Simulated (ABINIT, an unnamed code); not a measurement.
**Rb3Sb (Fm-3m): one start, several treatments of the self-energy**

How much does the gap of Rb3Sb (Fm-3m) depend on the approximation to the self-energy?

Method: LDA and many-body steps on it, plane waves, in ABINIT 10.8.3.

## 1. Starting point

The structure is cubic, space group Fm-3m (No. 225). The conventional cell has a = 8.863 Å, b = 8.863 Å, c = 8.863 Å, α = 90.00°, β = 90.00°, γ = 90.00°. Nearest to Rb lie 8 Rb at 3.84 Å. Nearest to Rb lie 4 Rb at 3.84 Å and 4 Sb at 3.84 Å. Nearest to Sb lie 8 Rb at 3.84 Å. Farther neighbours are not listed.

The cell and positions are those that the Materials Project relaxed with its own functionals (PBE, PBE+U or r2SCAN), kept fixed. Spin-orbit coupling is left out unless a step names it.

## 2. Empty states on the mesh, 2×2×2 mesh, 333 bands

This step: ABINIT 10.8.3; DFT, LDA, plane waves, norm-conserving pseudopotentials.

The sums over transitions need many empty states on a uniform mesh; this step solves for them.

Input file run.abi:

```
acell 3*1.0 Angstrom
rprim 
  0.000000000000 4.431586290100 4.431586290100
  4.431586290100 0.000000000000 4.431586290100
  4.431586290100 4.431586290100 0.000000000000
ntypat 2
znucl 37 51
natom 4
typat 1 1 1 2
xred 
  0.000000000000 0.000000000000 0.000000000000
  0.750000000000 0.750000000000 0.750000000000
  0.250000000000 0.250000000000 0.250000000000
  0.500000000000 0.500000000000 0.500000000000
pp_dirpath "pseudos"
pseudos "Rb.upf, Sb.upf"
ecut 36
ngkpt 2 2 2
nshiftk 1
shiftk 0 0 0
kptopt 1
chksymbreak 0
iscf -2
irdden 1
istwfk *1
nband 333
nbdbuf 30
tolwfr 1e-09
nstep 60
prtvol 0
indata_prefix "in"
outdata_prefix "out"
tmpdata_prefix "tmp"
```

Command:

```
$ OMP_NUM_THREADS=1 mpirun -n 4 abinit run.abi > log
```

Numbers of over 12 decimals in the logs are rounded to 6 here.

What it wrote:

```text
.Version 10.8.3 of ABINIT. v10.8.2 released Aug 2026.

 Symmetries : space group Fm -3 m (#225); Bravais cF (face-center cubic)
[... echo of the input left out ...]
== DATASET  1 ==================================================================
-   mpi_nproc: 4, omp_nthreads: 1 (-1 if OMP is not activated)
-    --> not optimal distribution: autoparal keyword recommended in input file <--

--- !DatasetInfo
iteration_state: {dtset: 1, }
dimensions: {natom: 4, nkpt: 3, mband: 333, nsppol: 1, nspinor: 1, nspden: 1, mpw: 12150, }
cutoff_energies: {ecut:  36.0, pawecutdg:  -1.0, }
[...]
2.81208    2.81208    2.81208    2.81213    2.81213    2.81213    2.81492    2.81762
   2.81762    2.81762    2.81992    2.81992    2.81992    2.84023    2.87428    2.87429
   2.87440    2.88439    2.88537    2.91652    2.91757
 prteigrs : prtvol=0 or 1, do not print more k-points.

== END DATASET(S) ==============================================================
================================================================================

 -outvars: echo values of variables after computation  --------
            nband         333
             nkpt           3
          spgroup         225
 [... the other variables as echoed above ...]

 Calculation completed.
```

Run time: 5.5 min. Hardware: 4 MPI ranks of Arm Neoverse V1, shared host; peak memory 0.64 GiB; 22 min of CPU time.

Numbers from this step:

```yaml
gap: 0.2740 eV
k_of_the_valence_top: 0.5, 0.5, 0
k_of_the_conduction_bottom: 0, 0, 0
least_direct_gap: 0.4400 eV
k_points_computed: 3
lowest_point_of_the_top_converged_band_above_the_valence_top: 72.6555 eV
```

On this mesh the gap is 0.274 eV.

The density comes from a self-consistent run that is not shown.

## 3. Screening, 2×2×2 mesh, 136 bands, screening to 114.3 eV

The RPA dielectric matrix is built and inverted for each q.

This step: RPA screening on LDA, plane waves, norm-conserving pseudopotentials.

Edit run.abi of step 2 so:

```diff
@@ -22,10 +22,11 @@
 chksymbreak 0
-iscf -2
-irdden 1
 istwfk *1
-nband 333
-nbdbuf 30
-tolwfr 1e-09
-nstep 60
-prtvol 0
+occopt 1
+irdwfk 1
+optdriver 3
+nband 136
+ecuteps 4.2
+inclvkb 2
+awtr 1
+symchi 1
 indata_prefix "in"
```

What it wrote:

```text
.Version 10.8.3 of ABINIT. v10.8.2 released Aug 2026.

 Symmetries : space group Fm -3 m (#225); Bravais cF (face-center cubic)
[... echo of the input left out ...]
== DATASET  1 ==================================================================
-   mpi_nproc: 4, omp_nthreads: 1 (-1 if OMP is not activated)

--- !DatasetInfo
iteration_state: {dtset: 1, }
dimensions: {natom: 4, nkpt: 3, mband: 136, nsppol: 1, nspinor: 1, nspden: 1, mpw: 12150, }
cutoff_energies: {ecut:  36.0, pawecutdg:  -1.0, }
electrons: {nelect:   4.20000000E+01, charge:   0.00000000E+00, occopt:   1.00000000E+00, tsmear:   1.00000000E-02, }

 SCREENING: Calculation of the susceptibility and dielectric matrices

 Based on a program developped by R.W. Godby, V. Olevano, G. Onida, and L. Reining.
 Incorporated in ABINIT by V. Olevano, G.-M. Rignanese, and M. Torrent.
.Using double precision arithmetic ; gwpc =  8

[... cell and pseudopotentials left out ...]
--------------------------------------------------------------------------------

 ==== K-mesh for the wavefunctions ====
 Number of points in the irreducible wedge :     3
[... list of points left out ...]
 Together with 48 symmetry operations and time-reversal symmetry
 yields     8 points in the full Brillouin Zone.

 ==== Q-mesh for the screening function ====
 Number of points in the irreducible wedge :     3
[... list of points left out ...]
 Together with 48 symmetry operations and time-reversal symmetry
 yields     8 points in the full Brillouin Zone.

 setmesh: FFT mesh size selected  =    45x   45x   45
          total number of points  =        91125

 vcoul_init : cutoff-mode = AUXILIARY_FUNCTION
 q-points for optical limit:   1
     1)      0.000010    0.000020    0.000030

- screening: taking advantage of time-reversal symmetry
- Maximum band index for partially occupied states nbvw = 21
- Remaining bands to be divided among processors   nbcw = 115
- Number of bands treated by each node ~28

 Number of electrons calculated from density =   42.0000; Expected =   42.0000
 average of density, n =  0.035756
 r_s =    1.8830
 omega_plasma =   18.2401 [eV]

 calculating chi0 at frequencies [eV] :
  1    0.000000E+00    0.000000E+00
  2    0.000000E+00    1.824014E+01

--------------------------------------------------------------------------------
  q-point number  1        q = ( 0.000000, 0.000000, 0.000000) [r.l.u.]
--------------------------------------------------------------------------------
[... chi0 elements left out ...]
 For q-point:  0.000010 0.000020 0.000030
  dielectric constant = 135.5645
  dielectric constant without local fields = 160.6584

  Average fulfillment of the sum rule on Im[epsilon] for q-point    1 :     66.73  [%]
[... wings left out ...]
  q-point number  2        q = ( 0.500000, 0.000000, 0.000000) [r.l.u.]
--------------------------------------------------------------------------------
[... chi0 elements left out ...]
  Average fulfillment of the sum rule on Im[epsilon] for q-point    2 :     73.04  [%]

 [... 1 further q-points ...]
```

Wall time 31 s (4 MPI ranks); peak memory 1.6 GiB.

This step gave:

| Item | Value |
| --- | --- |
| ε∞ with local fields, on this mesh, along the program's q direction | 135.6 |
| the same without local fields | 160.7 |
| plasma frequency | 18.24 eV |
| plane waves in the screening matrix | 531 |

Local fields lower ε∞ by 16 %. The value itself is an artefact of the mesh, where one narrow direct gap carries too much weight.

## 4. G0W0, Godby-Needs plasmon pole

The self-energy is evaluated for the states that the input lists, and the levels follow from it, in one-shot runs by the linearised quasiparticle equation.

This step: G0W0 on LDA, plane waves, norm-conserving pseudopotentials.

Edit run.abi of step 3 so:

```diff
@@ -25,8 +25,17 @@
 irdwfk 1
-optdriver 3
+optdriver 4
 nband 136
+gwcalctyp 0
+ecutsigx 36
+symsigma 1
+nkptgw 2
+kptgw 
+  0.5000000000 0.5000000000 0.0000000000
+  0.0000000000 0.0000000000 0.0000000000
+bdgw 
+  20 23
+  19 24
 ecuteps 4.2
-inclvkb 2
-awtr 1
-symchi 1
+irdscr 1
+ppmodel 1
 indata_prefix "in"
```

What it wrote:

```text
.Version 10.8.3 of ABINIT. v10.8.2 released Aug 2026.

 Symmetries : space group Fm -3 m (#225); Bravais cF (face-center cubic)
[... echo of the input left out ...]
== DATASET  1 ==================================================================
-   mpi_nproc: 4, omp_nthreads: 1 (-1 if OMP is not activated)

--- !DatasetInfo
iteration_state: {dtset: 1, }
dimensions: {natom: 4, nkpt: 3, mband: 136, nsppol: 1, nspinor: 1, nspden: 1, mpw: 12150, }
cutoff_energies: {ecut:  36.0, pawecutdg:  -1.0, }
electrons: {nelect:   4.20000000E+01, charge:   0.00000000E+00, occopt:   1.00000000E+00, tsmear:   1.00000000E-02, }

 SIGMA: Calculation of the GW corrections

 Based on a program developped by R.W. Godby, V. Olevano, G. Onida, and L. Reining.
 Incorporated in ABINIT by V. Olevano, G.-M. Rignanese, and M. Torrent.
.Using double precision arithmetic ; gwpc =  8

[... cell and pseudopotentials left out ...]
--------------------------------------------------------------------------------

 ==== K-mesh for the wavefunctions ====
 Number of points in the irreducible wedge :     3
[... list of points left out ...]
 Together with 48 symmetry operations and time-reversal symmetry
 yields     8 points in the full Brillouin Zone.

 ==== Q-mesh for screening function ====
 Number of points in the irreducible wedge :     3
[... list of points left out ...]
 Together with 48 symmetry operations and time-reversal symmetry
 yields     8 points in the full Brillouin Zone.

 vcoul_init : cutoff-mode = AUXILIARY_FUNCTION
 q-points for optical limit:   1
     1)      0.000010    0.000020    0.000030
 setmesh: FFT mesh size selected  =    64x   64x   64
          total number of points  =       262144

 Number of electrons calculated from density =   42.0000; Expected =   42.0000
 average of density, n =  0.035756
 r_s =    1.8830
 omega_plasma =   18.2401 [eV]

 === KS Band Gaps ===
  >>>> For spin  1
   Minimum direct gap =   0.4399 [eV], located at k-point      :   0.0000  0.0000  0.0000
   Fundamental gap    =   0.2740 [eV], Top of valence bands at :   0.5000  0.5000  0.0000
                                       Bottom of conduction at :   0.0000  0.0000  0.0000
 SIGMA fundamental parameters:
 PLASMON POLE MODEL  1
 number of plane-waves for SigmaX                12039
 number of plane-waves for SigmaC and W            531
 number of plane-waves for wavefunctions         12039
 number of bands                                   136
 number of independent spin polarizations            1
 number of spinorial components                      1
 number of k-points in IBZ                           3
 number of q-points in IBZ                           3
 number of symmetry operations                      48
 number of k-points in BZ                            8
 number of q-points in BZ                            8
 number of frequencies for dSigma/dE                 9
 frequency step for dSigma/dE [eV]                0.25
 number of omega for Sigma on real axis              0
 max omega for Sigma on real axis  [eV]           0.00
 zcut for avoiding poles [eV]                     0.10

 EPSILON^-1 parameters (SCR file):
 dimension of the eps^-1 matrix on file            531
 dimension of the eps^-1 matrix used               531
 number of plane-waves for wavefunctions         12039
 number of bands                                   136
 number of q-points in IBZ                           3
 number of frequencies                               2
 number of real frequencies                          1
 number of imag frequencies                          1

 matrix elements of self-energy operator (all in [eV])

 Perturbative Calculation

--- !SelfEnergy_ee
iteration_state: {dtset: 1, }
kpoint     : [   0.500,    0.500,    0.000, ]
spin       : 1
KS_gap     :    1.339
QP_gap     :    2.178
Delta_QP_KS:    0.839
data: !SigmaeeData |
     Band     E0 <VxcDFT>   SigX SigC(E0)      Z dSigC/dE  Sig(E)    E-E0       E
       20   1.901  -9.889 -11.742   1.498   0.765  -0.308 -10.160  -0.271   1.630
       21   1.901  -9.889 -11.742   1.498   0.765  -0.308 -10.160  -0.271   1.630
       22   3.240  -7.488  -3.401  -3.368   0.791  -0.264  -6.920   0.568   3.808
       23   3.499  -7.407  -3.172  -3.444   0.793  -0.261  -6.780   0.627   4.126

--- !SelfEnergy_ee
iteration_state: {dtset: 1, }
kpoint     : [   0.000,    0.000,    0.000, ]
spin       : 1
KS_gap     :    0.440
QP_gap     :    1.252
Delta_QP_KS:    0.812
data: !SigmaeeData |
     Band     E0 <VxcDFT>   SigX SigC(E0)      Z dSigC/dE  Sig(E)    E-E0       E
       19   1.736  -9.612 -11.380   1.455   0.765  -0.306  -9.852  -0.240   1.496
       20   1.736  -9.612 -11.380   1.455   0.765  -0.306  -9.852  -0.240   1.496
       21   1.736  -9.612 -11.380   1.455   0.765  -0.306  -9.852  -0.240   1.496
       22   2.175  -7.917  -3.987  -3.207   0.791  -0.264  -7.345   0.573   2.748
       23   4.071  -7.505  -3.289  -3.373   0.794  -0.259  -6.835   0.670   4.741
       24   4.071  -7.505  -3.289  -3.373   0.794  -0.259  -6.835   0.670   4.741

== END DATASET(S) ==============================================================
================================================================================

 -outvars: echo values of variables after computation  --------
           etotal      0.0000000000E+00
            nband         136
             nkpt           3
          spgroup         225
 [... the other variables as echoed above ...]

 Calculation completed.
```

Elapsed: 21 s, on 4 MPI ranks; peak memory 1.6 GiB.

Numbers from this step:

* G0W0 gap on the points computed: 1.118 eV
* starting gap on the mesh: 0.2740 eV
* k of the valence top: 0.5, 0.5, 0
* k of the conduction bottom: 0, 0, 0
* Z at the valence top: 0.765
* Z at the conduction bottom: 0.791
* least direct G0W0 gap on the computed points: 1.252 eV

The gap on the mesh goes from 0.27 eV to 1.12 eV, a correction of +0.84 eV.

## 5. G0W0, Engel-Farid plasmon pole

Edit run.abi of step 4 so:

```diff
@@ -39,3 +39,3 @@
 irdscr 1
-ppmodel 1
+ppmodel 4
 indata_prefix "in"
```

What it wrote:

```text
.Version 10.8.3 of ABINIT. v10.8.2 released Aug 2026.

 Symmetries : space group Fm -3 m (#225); Bravais cF (face-center cubic)
[... echo of the input left out ...]
== DATASET  1 ==================================================================
-   mpi_nproc: 4, omp_nthreads: 1 (-1 if OMP is not activated)

--- !DatasetInfo
iteration_state: {dtset: 1, }
dimensions: {natom: 4, nkpt: 3, mband: 136, nsppol: 1, nspinor: 1, nspden: 1, mpw: 12150, }
cutoff_energies: {ecut:  36.0, pawecutdg:  -1.0, }
electrons: {nelect:   4.20000000E+01, charge:   0.00000000E+00, occopt:   1.00000000E+00, tsmear:   1.00000000E-02, }

 SIGMA: Calculation of the GW corrections

 Based on a program developped by R.W. Godby, V. Olevano, G. Onida, and L. Reining.
 Incorporated in ABINIT by V. Olevano, G.-M. Rignanese, and M. Torrent.
.Using double precision arithmetic ; gwpc =  8

[... cell and pseudopotentials left out ...]
--------------------------------------------------------------------------------

 ==== K-mesh for the wavefunctions ====
 Number of points in the irreducible wedge :     3
[... list of points left out ...]
 Together with 48 symmetry operations and time-reversal symmetry
 yields     8 points in the full Brillouin Zone.

 ==== Q-mesh for screening function ====
 Number of points in the irreducible wedge :     3
[... list of points left out ...]
 Together with 48 symmetry operations and time-reversal symmetry
 yields     8 points in the full Brillouin Zone.

 vcoul_init : cutoff-mode = AUXILIARY_FUNCTION
 q-points for optical limit:   1
     1)      0.000010    0.000020    0.000030
 setmesh: FFT mesh size selected  =    64x   64x   64
          total number of points  =       262144

 Number of electrons calculated from density =   42.0000; Expected =   42.0000
[...]
number of omega for Sigma on real axis              0
 max omega for Sigma on real axis  [eV]           0.00
 zcut for avoiding poles [eV]                     0.10

 EPSILON^-1 parameters (SCR file):
 dimension of the eps^-1 matrix on file            531
 dimension of the eps^-1 matrix used               531
 number of plane-waves for wavefunctions         12039
 number of bands                                   136
 number of q-points in IBZ                           3
 number of frequencies                               2
 number of real frequencies                          1
 number of imag frequencies                          1

 matrix elements of self-energy operator (all in [eV])

 Perturbative Calculation

--- !SelfEnergy_ee
iteration_state: {dtset: 1, }
kpoint     : [   0.500,    0.500,    0.000, ]
spin       : 1
KS_gap     :    1.339
QP_gap     :    2.211
Delta_QP_KS:    0.872
data: !SigmaeeData |
     Band     E0 <VxcDFT>   SigX SigC(E0)      Z dSigC/dE  Sig(E)    E-E0       E
       20   1.901  -9.889 -11.742   1.362   0.759  -0.318 -10.261  -0.372   1.529
       21   1.901  -9.889 -11.742   1.362   0.759  -0.318 -10.261  -0.372   1.529
       22   3.240  -7.488  -3.401  -3.448   0.783  -0.278  -6.988   0.500   3.740
[...]
--- !SelfEnergy_ee
iteration_state: {dtset: 1, }
kpoint     : [   0.000,    0.000,    0.000, ]
spin       : 1
KS_gap     :    0.440
QP_gap     :    1.256
Delta_QP_KS:    0.817
data: !SigmaeeData |
     Band     E0 <VxcDFT>   SigX SigC(E0)      Z dSigC/dE  Sig(E)    E-E0       E
[...]
23   4.071  -7.505  -3.289  -3.429   0.784  -0.276  -6.888   0.618   4.689
       24   4.071  -7.505  -3.289  -3.429   0.784  -0.276  -6.888   0.618   4.689

== END DATASET(S) ==============================================================
================================================================================

 -outvars: echo values of variables after computation  --------
           etotal      0.0000000000E+00
            nband         136
             nkpt           3
          spgroup         225
 [... the other variables as echoed above ...]

 Calculation completed.
```

Run time: 13 s. Hardware: 4 MPI ranks; peak memory 1.5 GiB.

Numbers from this step:

```yaml
g0w0_gap_on_the_points_computed: 1.123 eV
starting_gap_on_the_mesh: 0.2740 eV
k_of_the_valence_top: 0.5, 0.5, 0
k_of_the_conduction_bottom: 0, 0, 0
z_at_the_valence_top: 0.759
z_at_the_conduction_bottom: 0.783
least_direct_g0w0_gap_on_the_computed_points: 1.256 eV
```

Against G0W0 in ABINIT (2×2×2 mesh, 136 bands, screening to 114.3 eV, Godby-Needs plasmon pole), the gap moves by +0.005 eV.

## 6. G0W0, Hybertsen-Louie plasmon pole

Edit run.abi of step 5 so:

```diff
@@ -39,3 +39,3 @@
 irdscr 1
-ppmodel 4
+ppmodel 2
 indata_prefix "in"
```

What it wrote:

```text
.Version 10.8.3 of ABINIT. v10.8.2 released Aug 2026.

 Symmetries : space group Fm -3 m (#225); Bravais cF (face-center cubic)
[... echo of the input left out ...]
== DATASET  1 ==================================================================
-   mpi_nproc: 4, omp_nthreads: 1 (-1 if OMP is not activated)

--- !DatasetInfo
iteration_state: {dtset: 1, }
dimensions: {natom: 4, nkpt: 3, mband: 136, nsppol: 1, nspinor: 1, nspden: 1, mpw: 12150, }
cutoff_energies: {ecut:  36.0, pawecutdg:  -1.0, }
[...]
Band     E0 <VxcDFT>   SigX SigC(E0)      Z dSigC/dE  Sig(E)    E-E0       E
[...]
23   4.071  -7.505  -3.289  -3.621   0.839  -0.191  -7.005   0.500   4.571
       24   4.071  -7.505  -3.289  -3.621   0.839  -0.191  -7.005   0.500   4.571

== END DATASET(S) ==============================================================
================================================================================

 -outvars: echo values of variables after computation  --------
           etotal      0.0000000000E+00
            nband         136
             nkpt           3
          spgroup         225
 [... the other variables as echoed above ...]

 Calculation completed.
```

Run time: 20 s. Hardware: 4 MPI ranks; peak memory 1.5 GiB.

Numbers from this step:

| Item | Value |
| --- | --- |
| G0W0 gap on the points computed | 1.079 eV |
| starting gap on the mesh | 0.2740 eV |
| k of the valence top | 0.5, 0.5, 0 |
| k of the conduction bottom | 0, 0, 0 |
| least direct G0W0 gap on the computed points | 1.223 eV |

Against G0W0 in ABINIT (2×2×2 mesh, 136 bands, screening to 114.3 eV, Godby-Needs plasmon pole), the gap moves by −0.039 eV.

[end of part 1 of 2]

[Paths, hosts, dates, memory and timing lines, banners, echoed tables and standing remarks are left out of the program output.]

[Logs are printed without paths, hosts, clocks, repeated set-up lines and the standing remarks that a program may print on its own settings, such as how far it seeks lower states.]

[Runs of the session that timed out or met a known fault of the program may be left out.]

[Hosts, paths, dates, database ids (printed as entryN), source tags and the programs' standing remarks are cut or masked in the printed files.]

[G0W0 gaps are taken among the corrected bands and points alone; a level outside them can change the order at an edge.]

[Where the unnamed code stands beside ABINIT at settings called matched, ABINIT's density can come from a denser mesh and the files from another edition; pairs whose starting gaps differed by over 0.03 eV were left out, so agreement reads better than it is.]
